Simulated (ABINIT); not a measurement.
# Quasiparticle gap of BAs (F-43m) in ABINIT

How does a plane-wave GW calculation on BAs (F-43m) run from the first input to the gap?

Program: ABINIT 10.8.3. Level of theory: PBE and many-body steps on it, plane waves. Results are calculated unless marked as measured.

**Experimental background.**

- Gap 2.02 eV: indirect gap from square root of absorption coefficient, average of three samples; transmission and reflection spectroscopy; 300 K; bulk crystal (CVT-grown platelets about 10 um thick) (“Optical properties of cubic boron arsenide”, 2019, arxiv:1911.04914).

- Gap 4.12 eV: direct gap from square of absorption coefficient, average of two samples; spectroscopic ellipsometry; 300 K; bulk crystal (CVT-grown opaque bulk crystals) (“Optical properties of cubic boron arsenide”, 2019, arxiv:1911.04914).

- Gap 1.82 eV: indirect gap from Tauc plot of optical absorption; UV-visible absorption, indirect Tauc plot; 300 K; bulk crystal (three thin as-grown single crystals with the same absorption edge) (“Photoluminescence mapping and time-domain thermo-photoluminescence for rapid imaging and measurement of thermal conductivity of boron arsenide”, 2019, arxiv:1910.07149).

## 1. The starting structure

Symmetry: F-43m, No. 216, cubic system. The conventional cell has a = 4.777 Å, b = 4.777 Å, c = 4.777 Å, α = 90.00°, β = 90.00°, γ = 90.00°. Nearest to B lie 4 As at 2.07 Å. Nearest to As lie 4 B at 2.07 Å. Farther neighbours are not listed.

The cell and positions come from the Crystallography Open Database and are kept as given unless a step says otherwise.

## 2. Ground state

This step: ABINIT 10.8.3; DFT, PBE, plane waves, norm-conserving pseudopotentials.

The ground-state density comes first.

The input, run.abi:

```
acell 3*1.0 Angstrom
rprim 
  -0.000000000000 2.388500000000 2.388500000000
  2.388500000000 -0.000000000000 2.388500000000
  2.388500000000 2.388500000000 -0.000000000000
ntypat 2
znucl 5 33
natom 2
typat 1 2
xred 
  0.000000000000 0.000000000000 0.000000000000
  0.250000000000 0.250000000000 0.250000000000
pp_dirpath "pseudos"
pseudos "B.upf, As.upf"
ecut 44
ngkpt 8 8 8
nshiftk 1
shiftk 0 0 0
kptopt 1
chksymbreak 0
nband 18
occopt 1
tolvrs 1e-10
nstep 60
prtwf 0
indata_prefix "in"
outdata_prefix "out"
tmpdata_prefix "tmp"
```

Command:

```
$ OMP_NUM_THREADS=1 mpirun -n 4 abinit run.abi > log
```

Numbers of over 12 decimals in the logs are rounded to 6 here.

Log:

```text
.Version 10.8.3 of ABINIT. v10.8.2 released Aug 2026.

 Symmetries : space group F-4 3 m (#216); Bravais cF (face-center cubic)
================================================================================
 Values of the parameters that define the memory need of the present run
     intxc =       0    ionmov =       0      iscf =       7    lmnmax =       6
     lnmax =       6     mgfft =      40  mpssoang =       3    mqgrid =    3001
     natom =       2  nloc_mem =       1    nspden =       1   nspinor =       1
    nsppol =       1      nsym =      24    n1xccc =    2501    ntypat =       2
    occopt =       1   xclevel =       2
-    mband =          18        mffmem =           1         mkmem =           8
       mpw =        2601          nfft =       64000          nkpt =          29
================================================================================
  Rough estimation (10% accuracy) of disk space for files :
================================================================================

--------------------------------------------------------------------------------
------------- Echo of variables that govern the present computation ------------
--------------------------------------------------------------------------------
 -outvars: echo values of preprocessed input variables --------
            acell      1.8897261259E+00  1.8897261259E+00  1.8897261259E+00 Bohr

      chksymbreak           0
             ecut      4.40000000E+01 Hartree
-          fftalg         312

              ixc     -101130
              kpt      0.00000000E+00  0.00000000E+00  0.00000000E+00
                       1.25000000E-01  0.00000000E+00  0.00000000E+00
                       2.50000000E-01  0.00000000E+00  0.00000000E+00
                       3.75000000E-01  0.00000000E+00  0.00000000E+00
                       5.00000000E-01  0.00000000E+00  0.00000000E+00
                       1.25000000E-01  1.25000000E-01  0.00000000E+00
                       2.50000000E-01  1.25000000E-01  0.00000000E+00
                       3.75000000E-01  1.25000000E-01  0.00000000E+00
                       5.00000000E-01  1.25000000E-01  0.00000000E+00
   [... 18 further rows ...]
                      -3.75000000E-01  5.00000000E-01  1.25000000E-01
                      -2.50000000E-01  5.00000000E-01  2.50000000E-01
         kptrlatt        8    0    0      0    8    0      0    0    8
          kptrlen      5.10656775E+01
P           mkmem           8
            natom           2
            nband          18
            ngfft          40      40      40
             nkpt          29
            nstep          60
             nsym          24
           ntypat           2
              occ      2.000000  2.000000  2.000000  2.000000  2.000000  2.000000
                       2.000000  2.000000  2.000000  2.000000  2.000000  2.000000
                       2.000000  0.000000  0.000000  0.000000  0.000000  0.000000
            prtwf           0
            rprim     -0.0000000000E+00  2.3885000000E+00  2.3885000000E+00
[...]
spgroup         216

           tolvrs      1.00000000E-10

             xred      0.0000000000E+00  0.0000000000E+00  0.0000000000E+00
[...]
znucl        5.00000   33.00000

================================================================================

 chkinp: Checking input parameters for consistency.

================================================================================
== DATASET  1 ==================================================================
-   mpi_nproc: 4, omp_nthreads: 1 (-1 if OMP is not activated)

--- !DatasetInfo
iteration_state: {dtset: 1, }
dimensions: {natom: 2, nkpt: 29, mband: 18, nsppol: 1, nspinor: 1, nspden: 1, mpw: 2601, }
cutoff_energies: {ecut:  44.0, pawecutdg:  -1.0, }
electrons: {nelect:   2.60000000E+01, charge:   0.00000000E+00, occopt:   1.00000000E+00, tsmear:   1.00000000E-02, }

 Real(R)+Recip(G) space primitive vectors, cartesian coordinates (Bohr,Bohr^-1):
 R(1)=  0.0000000  4.5136109  4.5136109  G(1)= -0.1107761  0.1107761  0.1107761
 R(2)=  4.5136109  0.0000000  4.5136109  G(2)=  0.1107761 -0.1107761  0.1107761
 R(3)=  4.5136109  4.5136109  0.0000000  G(3)=  0.1107761  0.1107761 -0.1107761
 Unit cell volume ucvol=  1.8390873E+02 bohr^3
 Angles (23,13,12)=  6.00000000E+01  6.00000000E+01  6.00000000E+01 degrees

 getcut: wavevector=  0.0000  0.0000  0.0000  ngfft=  40  40  40
         ecut(hartree)=     44.000   => boxcut(ratio)=   2.09860

--- Pseudopotential description ------------------------------------------------
- B Generated using ONCVPSP code by D. R. Hamann
-  5.00000   3.00000  171031                  znucl, zion, pspdat
12 -101130 1 -1 1534                          pspcod,pspxc,lmax,lloc,mmax
     nproj     2     2     0
  pspatm : epsatm=    3.38844616
         --- l  ekb(1:nproj) -->
[...]
pspatm: atomic psp has been read  and splines computed

- As Generated using ONCVPSP code by D. R. Hamann
- 33.00000  23.00000  171031                  znucl, zion, pspdat
12 -101130 2 -1 1358                          pspcod,pspxc,lmax,lloc,mmax
     nproj     2     2     2
  pspatm : epsatm=   24.77333152
         --- l  ekb(1:nproj) -->
[...]
2  -10.105298   -4.355719
 pspatm: atomic psp has been read  and splines computed

   7.32206220E+02                                ecore*ucvol(ha*bohr**3)
--------------------------------------------------------------------------------

_setup2: Arith. and geom. avg. npw (full set) are    2564.154    2564.133

================================================================================

--- !BeginCycle
iteration_state: {dtset: 1, }
solver: {iscf: 7, nstep: 60, nline: 4, wfoptalg: 0, }
tolerances: {tolvrs: 1.00E-10, }

     iter   Etot(hartree)      deltaE(h)  residm     vres2
 ETOT  1  -307.28277226239    -3.073E+02 1.451E+00 2.107E+02
 ETOT  2  -308.18137084335    -8.986E-01 4.681E-02 9.286E+01
 ETOT  3  -308.19264815402    -1.128E-02 4.179E-02 1.329E+00
 ETOT  4  -308.19277605002    -1.279E-04 1.708E-03 3.985E-02
 ETOT  5  -308.19279338962    -1.734E-05 7.103E-05 1.145E-02
 ETOT  6  -308.19279455617    -1.167E-06 1.440E-04 2.116E-04
 ETOT  7  -308.19279456963    -1.345E-08 1.289E-05 4.646E-06
 ETOT  8  -308.19279456994    -3.171E-10 2.002E-05 4.544E-08
 ETOT  9  -308.19279456993     1.518E-11 1.139E-05 1.993E-09
 ETOT 10  -308.19279456992     1.432E-11 1.824E-05 2.264E-11

 At SCF step   10       vres2   =  2.26E-11 < tolvrs=  1.00E-10 =>converged.

 Cartesian components of stress tensor (hartree/bohr^3)
  sigma(1 1)=  3.39824052E-04  sigma(3 2)=  0.00000000E+00
  sigma(2 2)=  3.39824052E-04  sigma(3 1)=  0.00000000E+00
  sigma(3 3)=  3.39824052E-04  sigma(2 1)=  0.00000000E+00

--- !ResultsGS
iteration_state: {dtset: 1, }
comment   : Summary of ground state results
lattice_vectors:
- [ -0.0000000,   4.5136109,   4.5136109, ]
- [  4.5136109,  -0.0000000,   4.5136109, ]
- [  4.5136109,   4.5136109,  -0.0000000, ]
lattice_lengths: [   6.38321,    6.38321,    6.38321, ]
lattice_angles: [ 60.000,  60.000,  60.000, ] # degrees, (23, 13, 12)
lattice_volume:   1.8390873E+02
convergence: {deltae:  1.432E-11, res2:  2.264E-11, residm:  1.824E-05, diffor: null, }
etotal    :  -3.08192795E+02
entropy   :   0.00000000E+00
fermie    :   2.93949411E-01
cartesian_stress_tensor: # hartree/bohr^3
- [  3.39824052E-04,   0.00000000E+00,   0.00000000E+00, ]
- [  0.00000000E+00,   3.39824052E-04,   0.00000000E+00, ]
- [  0.00000000E+00,   0.00000000E+00,   3.39824052E-04, ]
pressure_GPa:  -9.9980E+00
xred      :
- [  0.0000E+00,   0.0000E+00,   0.0000E+00,  B]
- [  2.5000E-01,   2.5000E-01,   2.5000E-01, As]
cartesian_forces: # hartree/bohr
- [  3.90950434E-24,   3.90950434E-24,  -1.17285130E-23, ]
- [ -3.90950434E-24,  -3.90950434E-24,   1.17285130E-23, ]
force_length_stats: {min:   1.29663590E-23, max:   1.29663590E-23, mean:   1.29663590E-23, }

 Integrated electronic density in atomic spheres:
 ------------------------------------------------
 Atom  Sphere_radius  Integrated_density
    1        2.00000          2.57184315
    2        2.00000         20.47813491
================================================================================

 ----iterations are completed or convergence reached----

 Mean square residual over all n,k,spin=   60.034E-09; max=  18.236E-06
 reduced coordinates (array xred) for    2 atoms
       0.000000000000      0.000000000000      0.000000000000
       0.250000000000      0.250000000000      0.250000000000
 rms dE/dt=  4.9912E-23; max dE/dt=  7.0586E-23; dE/dt below (all hartree)
    1      -0.000000000000     -0.000000000000      0.000000000000
    2      -0.000000000000     -0.000000000000      0.000000000000

 cartesian coordinates (angstrom) at end:
    1      0.000000     0.000000     0.000000
    2      1.194250     1.194250     1.194250

 cartesian forces (hartree/bohr) at end:
    1      0.000000     0.000000    -0.000000
    2     -0.000000    -0.000000     0.000000
 frms,max,avg= 7.4861309E-24 1.1728513E-23   0.000E+00  0.000E+00  0.000E+00 h/b

 cartesian forces (eV/Angstrom) at end:
    1      0.000000     0.000000    -0.000000
    2     -0.000000    -0.000000     0.000000
 frms,max,avg= 3.8495233E-22 6.0310439E-22   0.000E+00  0.000E+00  0.000E+00 e/A
 length scales=  1.889726125908  1.889726125908  1.889726125908 bohr
              =  1.000000000000  1.000000000000  1.000000000000 angstroms
 prteigrs : about to open file out_EIG
 Fermi (or HOMO) energy (hartree) =   0.29395   Average Vxc (hartree)=  -0.41185
 Eigenvalues (hartree) for nkpt=  29  k points:
 kpt#   1, nband= 18, wtk=  0.00195, kpt=  0.0000  0.0000  0.0000 (reduced coord)
  -6.52474   -4.44262   -4.44262   -4.44262   -1.02470   -1.02470   -1.02470   -1.02395
  -1.02395   -0.27205    0.29395    0.29395    0.29395    0.41483    0.41483    0.41483
   0.46596    0.64661
 prteigrs : prtvol=0 or 1, do not print more k-points.

--- !EnergyTerms
iteration_state     : {dtset: 1, }
comment             : Components of total free energy in Hartree
kinetic             :  1.38353924928963E+02
hartree             :  1.24507800013425E+02
xc                  : -2.89029142097494E+01
Ewald energy        : -1.42752833839720E+02
psp_core            :  3.98135661095920E+00
local_psp           : -3.25924045357233E+02
non_local_psp       : -7.74560827165594E+01
total_energy        : -3.08192794569915E+02
total_energy_eV     : -8.38635317127023E+03
band_energy         : -4.95260199424559E+01

 Cartesian components of stress tensor (hartree/bohr^3)
  sigma(1 1)=  3.39824052E-04  sigma(3 2)=  0.00000000E+00
  sigma(2 2)=  3.39824052E-04  sigma(3 1)=  0.00000000E+00
  sigma(3 3)=  3.39824052E-04  sigma(2 1)=  0.00000000E+00

-Cartesian components of stress tensor (GPa)         [Pressure= -9.9980E+00 GPa]
- sigma(1 1)=  9.99796878E+00  sigma(3 2)=  0.00000000E+00
- sigma(2 2)=  9.99796878E+00  sigma(3 1)=  0.00000000E+00
- sigma(3 3)=  9.99796878E+00  sigma(2 1)=  0.00000000E+00

== END DATASET(S) ==============================================================
================================================================================

 -outvars: echo values of variables after computation  --------
           etotal     -3.0819279457E+02
            nband          18
             nkpt          29
          spgroup         216
 [... the other variables as echoed above ...]

 Calculation completed.
```

The job ended after 16 s (4 MPI ranks of Arm Neoverse V1, shared host; peak memory 0.3 GiB).

Numbers from this step:

| Property | Result |
| --- | --- |
| total energy | -8386.3532 eV |
| gap | 1.208 eV |
| k of the valence top | 0, 0, 0 |
| k of the conduction bottom | 0.375, 0.375, 0 |
| least direct gap | 3.289 eV |
| pressure | -9.998 GPa |

The gap is indirect, with the least direct gap 2.08 eV higher.

The cutoff was set for levels, not for stress, so the pressure can be off by some GPa.

## 3. Empty states on the mesh, 4×4×4 mesh, 81 bands

The sums over transitions need many empty states on a uniform mesh; this step solves for them.

run.abi: that of step 2 with these lines changed.

```diff
@@ -15,3 +15,3 @@
 ecut 44
-ngkpt 8 8 8
+ngkpt 4 4 4
 nshiftk 1
@@ -20,7 +20,10 @@
 chksymbreak 0
-nband 18
+irdden 1
+istwfk *1
+nband 81
+prtvol 0
+optdriver 6
+gwr_task "HDIAGO"
+paral_kgb 0
 occopt 1
-tolvrs 1e-10
-nstep 60
-prtwf 0
 indata_prefix "in"
```

Log:

```text
[banner, memory and clock lines left out]
.Version 10.8.3 of ABINIT. v10.8.2 released Aug 2026.

 Symmetries : space group F-4 3 m (#216); Bravais cF (face-center cubic)
[... echo of the input left out ...]
== DATASET  1 ==================================================================
-   mpi_nproc: 4, omp_nthreads: 1 (-1 if OMP is not activated)

--- !DatasetInfo
iteration_state: {dtset: 1, }
dimensions: {natom: 2, nkpt: 8, mband: 81, nsppol: 1, nspinor: 1, nspden: 1, mpw: 2637, }
cutoff_energies: {ecut:  44.0, pawecutdg:  -1.0, }
electrons: {nelect:   2.60000000E+01, charge:   0.00000000E+00, occopt:   1.00000000E+00, tsmear:   1.00000000E-02, }

.Using double precision arithmetic; gwpc =  8

- Reading GS density from: in_DEN

--- Pseudopotential description ------------------------------------------------
- B Generated using ONCVPSP code by D. R. Hamann
-  5.00000   3.00000  171031                  znucl, zion, pspdat
12 -101130 1 -1 1534                          pspcod,pspxc,lmax,lloc,mmax
     nproj     2     2     0
  pspatm : epsatm=    3.38844616
         --- l  ekb(1:nproj) -->
             0    8.382104    1.234201
             1   -3.719492   -0.867526
 pspatm: atomic psp has been read  and splines computed

- As Generated using ONCVPSP code by D. R. Hamann
- 33.00000  23.00000  171031                  znucl, zion, pspdat
12 -101130 2 -1 1358                          pspcod,pspxc,lmax,lloc,mmax
     nproj     2     2     2
  pspatm : epsatm=   24.77333152
         --- l  ekb(1:nproj) -->
             0    4.034276   -2.353825
             1   -6.723548   -2.113112
             2  -10.105298   -4.355719
 pspatm: atomic psp has been read  and splines computed

   7.32206220E+02                                ecore*ucvol(ha*bohr**3)

 Total charge density [el/Bohr^3]
)     Maximum=    7.0999E+00  at reduced coord.    0.2000    0.3000    0.3000
)     Minimum=    4.5090E-03  at reduced coord.    0.7500    0.7500    0.7500
   Integrated=    2.6000E+01

 === KS gaps after direct diagonalization ===
 Indirect band gap semiconductor
 Fundamental gap:     1.453 (eV)
   VBM:     7.999 (eV) at k: [ 0.0000E+00,  0.0000E+00,  0.0000E+00]
   CBM:     9.452 (eV) at k: [ 5.0000E-01,  5.0000E-01,  0.0000E+00]
 Direct gap:         3.289 (eV) at k: [ 0.0000E+00,  0.0000E+00,  0.0000E+00]

== END DATASET(S) ==============================================================

 -outvars: echo values of variables after computation  --------
           etotal      0.0000000000E+00
            nband          81
             nkpt           8
          spgroup         216
 [... the other variables as echoed above ...]

 Calculation completed.
```

Run time: 30 s. Hardware: 4 MPI ranks; peak memory 1.6 GiB.

Numbers from this step:

```yaml
gap: 1.453 eV
k_of_the_valence_top: 0, 0, 0
k_of_the_conduction_bottom: 0.5, 0.5, 0
least_direct_gap: 3.289 eV
k_points_computed: 8
lowest_point_of_the_top_converged_band_above_the_valence_top: 83.5497 eV
```

On this mesh the gap is 1.453 eV. The earlier step found 1.208 eV, so this mesh misses an edge.

## 4. Screening, 4×4×4 mesh, 73 bands, screening to 182.3 eV

The RPA dielectric matrix is built and inverted for each q.

This step: RPA screening on PBE, plane waves, norm-conserving pseudopotentials.

run.abi: that of step 3 with these lines changed.

```diff
@@ -20,10 +20,11 @@
 chksymbreak 0
-irdden 1
 istwfk *1
-nband 81
-prtvol 0
-optdriver 6
-gwr_task "HDIAGO"
-paral_kgb 0
 occopt 1
+irdwfk 1
+optdriver 3
+nband 73
+ecuteps 6.7
+inclvkb 0
+awtr 1
+symchi 1
 indata_prefix "in"
```

Log:

```text
.Version 10.8.3 of ABINIT. v10.8.2 released Aug 2026.

 Symmetries : space group F-4 3 m (#216); Bravais cF (face-center cubic)
[... echo of the input left out ...]
== DATASET  1 ==================================================================
-   mpi_nproc: 4, omp_nthreads: 1 (-1 if OMP is not activated)

--- !DatasetInfo
iteration_state: {dtset: 1, }
dimensions: {natom: 2, nkpt: 8, mband: 73, nsppol: 1, nspinor: 1, nspden: 1, mpw: 2637, }
cutoff_energies: {ecut:  44.0, pawecutdg:  -1.0, }
electrons: {nelect:   2.60000000E+01, charge:   0.00000000E+00, occopt:   1.00000000E+00, tsmear:   1.00000000E-02, }

 SCREENING: Calculation of the susceptibility and dielectric matrices

 Based on a program developped by R.W. Godby, V. Olevano, G. Onida, and L. Reining.
 Incorporated in ABINIT by V. Olevano, G.-M. Rignanese, and M. Torrent.
.Using double precision arithmetic ; gwpc =  8

[... cell and pseudopotentials left out ...]
--------------------------------------------------------------------------------

 ==== K-mesh for the wavefunctions ====
 Number of points in the irreducible wedge :     8
[... list of points left out ...]
 Together with 24 symmetry operations and time-reversal symmetry
 yields    64 points in the full Brillouin Zone.

 ==== Q-mesh for the screening function ====
 Number of points in the irreducible wedge :     8
[... list of points left out ...]
 Together with 24 symmetry operations and time-reversal symmetry
 yields    64 points in the full Brillouin Zone.

 setmesh: FFT mesh size selected  =    27x   27x   27
          total number of points  =        19683

 vcoul_init : cutoff-mode = AUXILIARY_FUNCTION
 q-points for optical limit:   1
     1)      0.000010    0.000020    0.000030

- screening: taking advantage of time-reversal symmetry
- Maximum band index for partially occupied states nbvw = 13
- Remaining bands to be divided among processors   nbcw = 60
- Number of bands treated by each node ~15

 Number of electrons calculated from density =   26.0000; Expected =   26.0000
 average of density, n =  0.141374
 r_s =    1.1908
 omega_plasma =   36.2695 [eV]

 calculating chi0 at frequencies [eV] :
  1    0.000000E+00    0.000000E+00
  2    0.000000E+00    3.626946E+01

--------------------------------------------------------------------------------
  q-point number  1        q = ( 0.000000, 0.000000, 0.000000) [r.l.u.]
--------------------------------------------------------------------------------
[... chi0 elements left out ...]
 For q-point:  0.000010 0.000020 0.000030
  dielectric constant =  17.1273
  dielectric constant without local fields =  18.7386

  Average fulfillment of the sum rule on Im[epsilon] for q-point    1 :     39.73  [%]
[... wings left out ...]
  q-point number  2        q = ( 0.250000, 0.000000, 0.000000) [r.l.u.]
--------------------------------------------------------------------------------
[... chi0 elements left out ...]
  Average fulfillment of the sum rule on Im[epsilon] for q-point    2 :     46.85  [%]

 [... 6 further q-points ...]
```

The job ended after 15 s (4 MPI ranks; peak memory 0.57 GiB; 61 s of CPU time).

This step gave:

| Quantity | Value |
| --- | --- |
| ε∞ with local fields, on this mesh, along the program's q direction | 17.13 |
| the same without local fields | 18.74 |
| plasma frequency | 36.27 eV |
| plane waves in the screening matrix | 169 |

Local fields lower ε∞ by 9 %. On a Γ-centred mesh this coarse the value itself is usually too large, while a short band sum pulls it down.

(Part 1 of 2 ends here.)

[Paths, hosts, dates, memory and timing lines, banners, echoed tables and standing remarks are left out of the program output.]

[Logs are printed without paths, hosts, clocks, repeated set-up lines and the standing remarks that a program may print on its own settings, such as how far it seeks lower states.]

[Runs of the session that timed out or met a known fault of the program may be left out.]

[Hosts, paths, dates, database ids (printed as entryN), source tags and the programs' standing remarks are cut or masked in the printed files.]

[G0W0 gaps are taken among the corrected bands and points alone; a level outside them can change the order at an edge.]

[Where the unnamed code stands beside ABINIT at settings called matched, ABINIT's density can come from a denser mesh and the files from another edition; pairs whose starting gaps differed by over 0.03 eV were left out, so agreement reads better than it is.]
